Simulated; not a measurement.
# A failed many-body run on BN (Qingsongite)

Aim: the G0W0 gap of BN (Qingsongite). The first input has a fault.

Program: an electronic-structure code. Level of theory: G0W0 on PBE, plane waves, PAW; PAW set soft_1. Results are calculated unless marked as measured.

## 1. The starting structure

It takes space group F-43m (No. 216, cubic). The conventional cell has a = 3.615 Å, b = 3.615 Å, c = 3.615 Å, α = 90.00°, β = 90.00°, γ = 90.00°. Nearest to B lie 4 N at 1.57 Å. Nearest to N lie 4 B at 1.57 Å. Farther neighbours and most contacts between anions are not listed.

The cell and positions come from the Crystallography Open Database and are kept as given unless a step says otherwise.

## 2. First try

Input file input.yaml:

```yaml
crystal:
  lattice:
    - [0.0, 1.8075, 1.8075]
    - [1.8075, 0.0, 1.8075]
    - [1.8075, 1.8075, 0.0]
  atoms:
    - { symbol: B, position: [0.0, 0.0, 0.0] }
    - { symbol: "N", position: [0.25, 0.25, 0.25] }
kpoints:
  mp_grid: { grid: [6, 6, 6] }
hamiltonian:
  xc: pbe
  pseudopotentials: { kind: paw, paw: { folder: soft_1 } }
scf:
  occupations: { method: fixed }
gw:
  n_empty_bands: 4
  ecut_chi: 40
  qp_bands: [v2, c2]
  qp_kpoints: band_edges
  screening: { model: contour_deformation }
```

Started as:

```bash
> dft run input.yaml --threads 3 --pin off --max-ram 92160MiB --backend cuda --events-out ev --progress --plain --runs-dir out --devices 1 --max-vram 13GiB
```

Numbers of over 12 decimals in the logs are rounded to 6 here.

The program printed:

```text
GPUs: using 1 of 1 available (devices: 1).
Engine: dft, x86_64-unknown-linux-gnu
Pseudopotentials: kind: paw
Pseudopotential: B, paw, valence charge 3, recommended cutoff 420 eV (normal), soft_1/B.paw
Pseudopotential: N, paw, valence charge 5, recommended cutoff 420 eV (normal), soft_1/N.paw
Functional definition: PBE
  parameter kappa = 0.804
  parameter beta = 0.066725
  exchange = pbe_x(kappa = kappa, mu = beta*pi^2/3)
  correlation = pbe_c(beta = beta)
device memory: the entry about to start is reckoned to put 0.3 GiB on a device that reports 40.6 GiB free (of which the cap on the GPU budget leaves the run 13.0 GiB)
GPU FFT provider: cuFFT
GPU libraries: cuBLAS 13.8.2, cuFFT 12.4.0, cuSOLVER 12.3.4
Crystal: 2 atoms, lattice volume = 11.810 Å³
Basis set: ecut = 420 eV, 259 PW (Γ)
Bands: 8, of which v1, the nominal top of the filled ones, is band 4 counted from 1 (3 counted from 0)
Symmetry: 24 space group operations
Space group: F-43m (ITA 216), of the structure as read, at distance tolerance 2.3e-5 Å
k-points: 16 of 216 (time reversal used)
Non-local potential: B, projectors of the file, l = 0: 2, l = 1: 2, l = 2: 1
Non-local potential: N, projectors of the file, l = 0: 2, l = 1: 2, l = 2: 1
PAW form: soft (Blöchl's): semilocal exchange-correlation on the pseudo side does not see the compensation charge
PAW one-centre angular grid: B, 110 points (default); XC on 64 Gauss nodes
PAW one-centre angular grid: N, 110 points (default); XC on 64 Gauss nodes
Initial density: superposition of atomic densities (chi_scale 0.1, normalization cell, long waves kept (reshape's long-wave potential 0.00 eV rms))
Initial wavefunctions: pseudopotential atomic-orbital guess
GPU buffer pool allocated for 5832 grid points (all kernels)
GPU transforms: local potential and band sums: pruned to the plane-wave sphere, on 18×18×18
Functional: x = pbe(κ = 0.804, μ = 0.219515), c = pbe(β = 0.066725)
SCF iter   1: F=—  HF=-542.929551 eV  |F-HF|=—  |Δ(HF+E_count)|=         —  Δρ=1.46e-1  dr2=2.03e0  ethr=3.10e-3  ⟨swp⟩=4.0  Hψ=760  notcnv=0  defer=24
preconditioner: auto → none  [insulator: Δε(μ)=5.735 eV  Ē_g=20.329 eV  n_scr=0 (ndim 8)  ℏωp=30.6 eV  f_vac=0.000  ε∞_Penn≈3.3]
SCF iter   2: F=—  HF=-542.330159 eV  |F-HF|=—  |Δ(HF+E_count)|=   5.99e-1  Δρ=6.42e-2  dr2=2.66e-1  ethr=3.10e-3  ⟨swp⟩=2.0  Hψ=373  notcnv=0  defer=5
SCF iter   3: F=—  HF=-542.278483 eV  |F-HF|=—  |Δ(HF+E_count)|=   5.17e-2  Δρ=2.32e-2  dr2=3.80e-2  ethr=3.10e-3  ⟨swp⟩=3.0  Hψ=214  notcnv=0  defer=22
SCF iter   4: F=—  HF=-542.275214 eV  |F-HF|=—  |Δ(HF+E_count)|=   3.27e-3  Δρ=2.98e-3  dr2=3.71e-4  ethr=4.75e-4  ⟨swp⟩=3.0  Hψ=229  notcnv=0  defer=27
SCF iter   5: F=—  HF=-542.275357 eV  |F-HF|=—  |Δ(HF+E_count)|=   1.42e-4  Δρ=2.86e-4  dr2=4.68e-6  ethr=4.63e-6  ⟨swp⟩=3.0  Hψ=213  notcnv=0  defer=27
SCF iter   6: F=-542.275357 eV  HF=-542.275357 eV  |F-HF|=1.96e-8  |Δ(HF+E_count)|=   3.36e-7  Δρ=1.95e-5  dr2=1.09e-8  ethr=1.25e-9  ⟨swp⟩=3.1  Hψ=667  notcnv=0
SCF 1 converged in 6 iterations: F = -542.275357 eV  dr2 = 1.09e-8
[...]
device memory: the entry about to start is reckoned to put 0.4 GiB on a device that reports 40.1 GiB free (of which the cap on the GPU budget leaves the run 13.0 GiB)
NSCF: frozen V_eff on 16 k-points, pencils in batches of 32, up to order 32
[...]
device memory: the entry about to start is reckoned to put 0.3 GiB on a device that reports 37.7 GiB free (of which the cap on the GPU budget leaves the run 13.0 GiB)
NSCF: frozen V_eff on 16 k-points, pencils in batches of 32, up to order 52
G₀W₀ screening: q 1/16
[... further progress lines ...]
device memory: the entry about to start is reckoned to put 0.2 GiB on a device that reports 35.1 GiB free (of which the cap on the GPU budget leaves the run 13.0 GiB)
NSCF: frozen V_eff on 1 k-points
device memory: the entry about to start is reckoned to put 0.2 GiB on a device that reports 35.0 GiB free (of which the cap on the GPU budget leaves the run 13.0 GiB)
NSCF: frozen V_eff on 1 k-points
SCF converged after 6 iterations
Free energy (F): -542.275357 eV
Harris-Foulkes:  -542.275357 eV  (|F-HF|=1.96e-8)
Internal energy: -542.275357 eV  (E = F + TS)
E sigma→0 (E₀):  -542.275357 eV
Fermi energy:    11.172323 eV
--- Per-component energies (eV) ---
  E_band       = 26.380409
  E_kinetic    = 183.665431
  E_local      = -158.873237  (includes V_loc(G=0)·N_el)
  E_nonlocal   = 42.169486
  E_hartree    = 49.043233
  E_xc         = -93.224196
  E_vxc        = -115.285046  (∫ρ·V_xc dr)
  E_paw        = -206.672399  (= ΣΔE_a)
  E_vpaw       = -23.383246  (= ΣTr[D̂ρ^β])
  E_aug_tail   = 0.000975  (compensation charges beyond the density's cutoff)
  E_ewald      = -358.384650
  E_smearing   = -0.000000  (= −TS)
  E_closure    = 0.000000  (closes the sum)
  Σ components = -542.275357   (vs F -542.275357, Δ=0.00e0)
--- Band table (eV; the first three rows and the last of 16) ---
  k-point 0: bands = ["-9.0615", "11.1723", "11.1723", "11.1723", "19.9955", "19.9955", "19.9955", "21.4933"]
  k-point 1: bands = ["-8.3910", "8.1605", "10.5522", "10.5522", "20.5102", "20.9060", "20.9060", "23.3973"]
  k-point 2: bands = ["-6.5267", "3.3053", "9.6102", "9.6102", "21.0686", "21.8294", "21.8294", "25.7033"]
  k-point 15: bands = ["-3.2474", "2.9817", "4.9791", "5.0235", "18.9463", "23.1890", "26.2462", "27.9598"]
--- G₀W₀: contour deformation, 5 samples at zero and on the imaginary axis and 2 off it, 216 q-points, 4 empty bands' worth ---
  eigenvalues of the whole cell's RPA ε∞ on this k-mesh (on a slab, of 1 + 4πα/V) = 4.4600, 4.4600, 4.4600; static W/v taken at q = 0 is 0.224216
  gw.qp_kpoints: band_edges: 8 of 16 stored k-points solved, in 1 pass; an edge of the gap read off the rows below is read off those points alone
    valence top: of the k-points left out ik 8 came nearest to being solved in a further pass, in band 4 (counted from 1, as in the quasiparticle table): it holds the edge there only if its correction is more favourable than any solved in that band by at least 0.856 eV; those differ by 0.683 eV
    conduction bottom: of the k-points left out ik 10 came nearest to being solved in a further pass, in band 5 (counted from 1, as in the quasiparticle table): it holds the edge there only if its correction is more favourable than any solved in that band by at least 1.771 eV; those differ by 1.008 eV
    ik  band        ε_KS         Σx   Σc(E_QP)       V_xc       Z   E_QP_lin       E_QP  E_QP is
     0     3     11.1723   -22.8997     3.9040   -19.2879  0.8449    11.4642    11.4647  root
     0     4     11.1723   -22.8997     3.9040   -19.2879  0.8449    11.4642    11.4647  root
     0     5     19.9955    -7.9228    -3.8825   -14.6766  0.8559    22.9114    22.8668  root
     0     6     19.9955    -7.9228    -3.8825   -14.6766  0.8559    22.9114    22.8668  root
     1     3     10.5522   -22.6554     3.9704   -18.8817  0.8421    10.7487    10.7489  root
     1     4     10.5522   -22.6554     3.9704   -18.8817  0.8421    10.7487    10.7489  root
     1     5     20.5102    -9.0461    -3.9720   -15.7370  0.8537    23.2722    23.2291  root
     1     6     20.9060    -8.0603    -4.0337   -15.0848  0.8524    23.9502    23.8966  root
     2     3      9.6102   -22.5726     4.1582   -18.4674  0.8370     9.6631     9.6631  root
     2     4      9.6102   -22.5726     4.1582   -18.4674  0.8370     9.6631     9.6631  root
     2     5     21.0686    -9.7815    -4.0902   -16.4837  0.8518    23.7226    23.6806  root
     2     6     21.8294    -7.8245    -4.1512   -15.0305  0.8506    24.9449    24.8842  root
     3     3      9.2302   -22.6030     4.2519   -18.3491  0.8348     9.2282     9.2282  root
     3     4      9.2302   -22.6030     4.2519   -18.3491  0.8348     9.2282     9.2282  root
[...]
12     6     20.4071    -7.9109    -3.5533   -13.9263  0.8679    22.8998    22.8692  root
    14     3      5.1133   -22.6870     5.1089   -16.9598  0.8058     4.4916     4.4950  root
    14     4      6.6770   -21.7995     4.5718   -16.8744  0.8206     6.3228     6.3236  root
    14     5     20.6687    -8.4385    -3.7678   -14.8657  0.8549    23.3703    23.3281  root
    14     6     22.9714    -7.9750    -4.3652   -15.3537  0.8466    26.0558    25.9848  root
```

The job ended after 12 s (1 × NVIDIA H100 80GB HBM3 (shared by 6 runs) with 3 threads of AMD EPYC 7R13 (Zen 3), shared host; peak memory 0.93 GiB).

Q: What is the fault?

The run ended normally, though the input holds a fault or crude settings.

The fault: four empty bands in G0W0. The sums over empty states are cut off almost at the gap, so screening and correlation are far from complete.

It printed a gap of 6.04 eV, which is an artefact of the settings.

## 3. A better input

Now the one-shot GW correction: screening in the RPA, then the self-energy of the levels asked for. This step takes PAW set soft_1 files.

Changes to input.yaml since step 2:

```diff
@@ -9,3 +9,3 @@
 kpoints:
-  mp_grid: { grid: [6, 6, 6] }
+  mp_grid: { grid: [8, 8, 8] }
 hamiltonian:
@@ -16,4 +16,4 @@
 gw:
-  n_empty_bands: 4
-  ecut_chi: 40
+  n_empty_bands: 35
+  ecut_chi: 120
   qp_bands: [v2, c2]
```

The program printed:

```text
GPUs: using 1 of 1 available (devices: 1).
[...]
GPU FFT provider: cuFFT
GPU libraries: cuBLAS 13.8.2, cuFFT 12.4.0, cuSOLVER 12.3.4
Crystal: 2 atoms, lattice volume = 11.810 Å³
Basis set: ecut = 420 eV, 259 PW (Γ)
Bands: 8, of which v1, the nominal top of the filled ones, is band 4 counted from 1 (3 counted from 0)
[... 1 set-up line as in the run before ...]
[...]
k-points: 29 of 512 (time reversal used)
[...]
GPU buffer pool allocated for 5832 grid points (all kernels)
[...]
SCF iter   1: F=—  HF=-542.931690 eV  |F-HF|=—  |Δ(HF+E_count)|=         —  Δρ=1.45e-1  dr2=2.02e0  ethr=3.10e-3  ⟨swp⟩=4.0  Hψ=1375  notcnv=0  defer=46
[...]
SCF iter   6: F=-542.279054 eV  HF=-542.279054 eV  |F-HF|=1.98e-8  |Δ(HF+E_count)|=   3.56e-7  Δρ=1.94e-5  dr2=1.06e-8  ethr=1.25e-9  ⟨swp⟩=3.1  Hψ=1218  notcnv=0
SCF 1 converged in 6 iterations: F = -542.279054 eV  dr2 = 1.06e-8
[...]
0     3     11.1697   -22.8532     2.9180   -19.2879  0.8277    10.5208    10.5225  root
     0     4     11.1697   -22.8532     2.9180   -19.2879  0.8277    10.5208    10.5225  root
     0     5     19.9949    -7.9536    -5.3133   -14.6768  0.8393    21.4143    21.4048  root
     0     6     19.9949    -7.9536    -5.3133   -14.6768  0.8393    21.4143    21.4048  root
     1     3     10.7900   -22.6870     2.9740   -19.0227  0.8270    10.0979    10.0998  root
     1     4     10.7900   -22.6870     2.9740   -19.0227  0.8270    10.0979    10.0998  root
     1     5     20.3562    -8.7946    -5.3341   -15.4618  0.8364    21.6980    21.6892  root
     1     6     20.5650    -8.0587    -5.4410   -14.9582  0.8361    22.0342    22.0236  root
[...]
23     3      6.3444   -22.6411     4.0832   -17.3688  0.8095     5.1461     5.1553  root
    23     4      7.7197   -22.0573     3.6027   -17.4346  0.8179     6.6940     6.6997  root
    23     5     20.7661    -7.9987    -5.2693   -14.4877  0.8382    21.9932    21.9857  root
    23     6     22.3428    -8.4695    -5.8017   -15.6212  0.8285    23.7038    23.6928  root
[key lines of the parts left out:]
SCF converged after 6 iterations
Free energy (F): -542.279054 eV
Fermi energy:    11.169687 eV
```

It took 21 s on 1 × NVIDIA H100 80GB HBM3 (shared by 6 runs) with 3 threads; peak memory 0.96 GiB.

Numbers from this step:

```
bands summed                                 : 39
RPA ε∞ on this mesh (eigenvalues)            : 4.471, 4.471, 4.471
plane waves in the screening matrix          : 27
q-points in the mesh                         : 512
G0W0 gap on the mesh                         : 5.895 eV
k of the valence top                         : 0, 0, 0
k of the conduction bottom                   : 0, -0.5, -0.5
starting gap on the mesh                     : 4.466 eV
Z at the valence top                         : 0.8277
Z at the conduction bottom                   : 0.8537
least direct G0W0 gap on the computed points : 10.88 eV
```

The gap on the mesh goes from 4.47 eV to 5.90 eV, a correction of +1.43 eV. Between the two edge states, bare exchange in place of the xc potential would open the gap by 8.81 eV, and correlation takes back 7.38 eV.

## 4. Summary of results

```json
{"first try": "converged after 12 s", "better run": "G0W0 gap on the mesh 5.90 eV (8×8×8 mesh, 35 empty bands, screening to 120 eV, PAW set soft_1 files)"}
```

What this shows: The second run differs in: mesh, empty bands and screening cutoff (eV). Bands and cutoff are finite, so the gap is not at the basis limit. The miss can reach some tenths of an eV and take either sign; the mesh is an error of its own.

[Paths, hosts, dates, memory and timing lines, banners, echoed tables and standing remarks are left out of the program output.]

[Logs are printed without paths, hosts, clocks, repeated set-up lines and the standing remarks that a program may print on its own settings, such as how far it seeks lower states.]

[Runs of the session that timed out or met a known fault of the program may be left out.]

[Cells called generated may have been cut or substituted from an entry of the Crystallography Open Database or the Materials Project.]

[Hosts, paths, dates, database ids (printed as entryN), source tags and the programs' standing remarks are cut or masked in the printed files.]
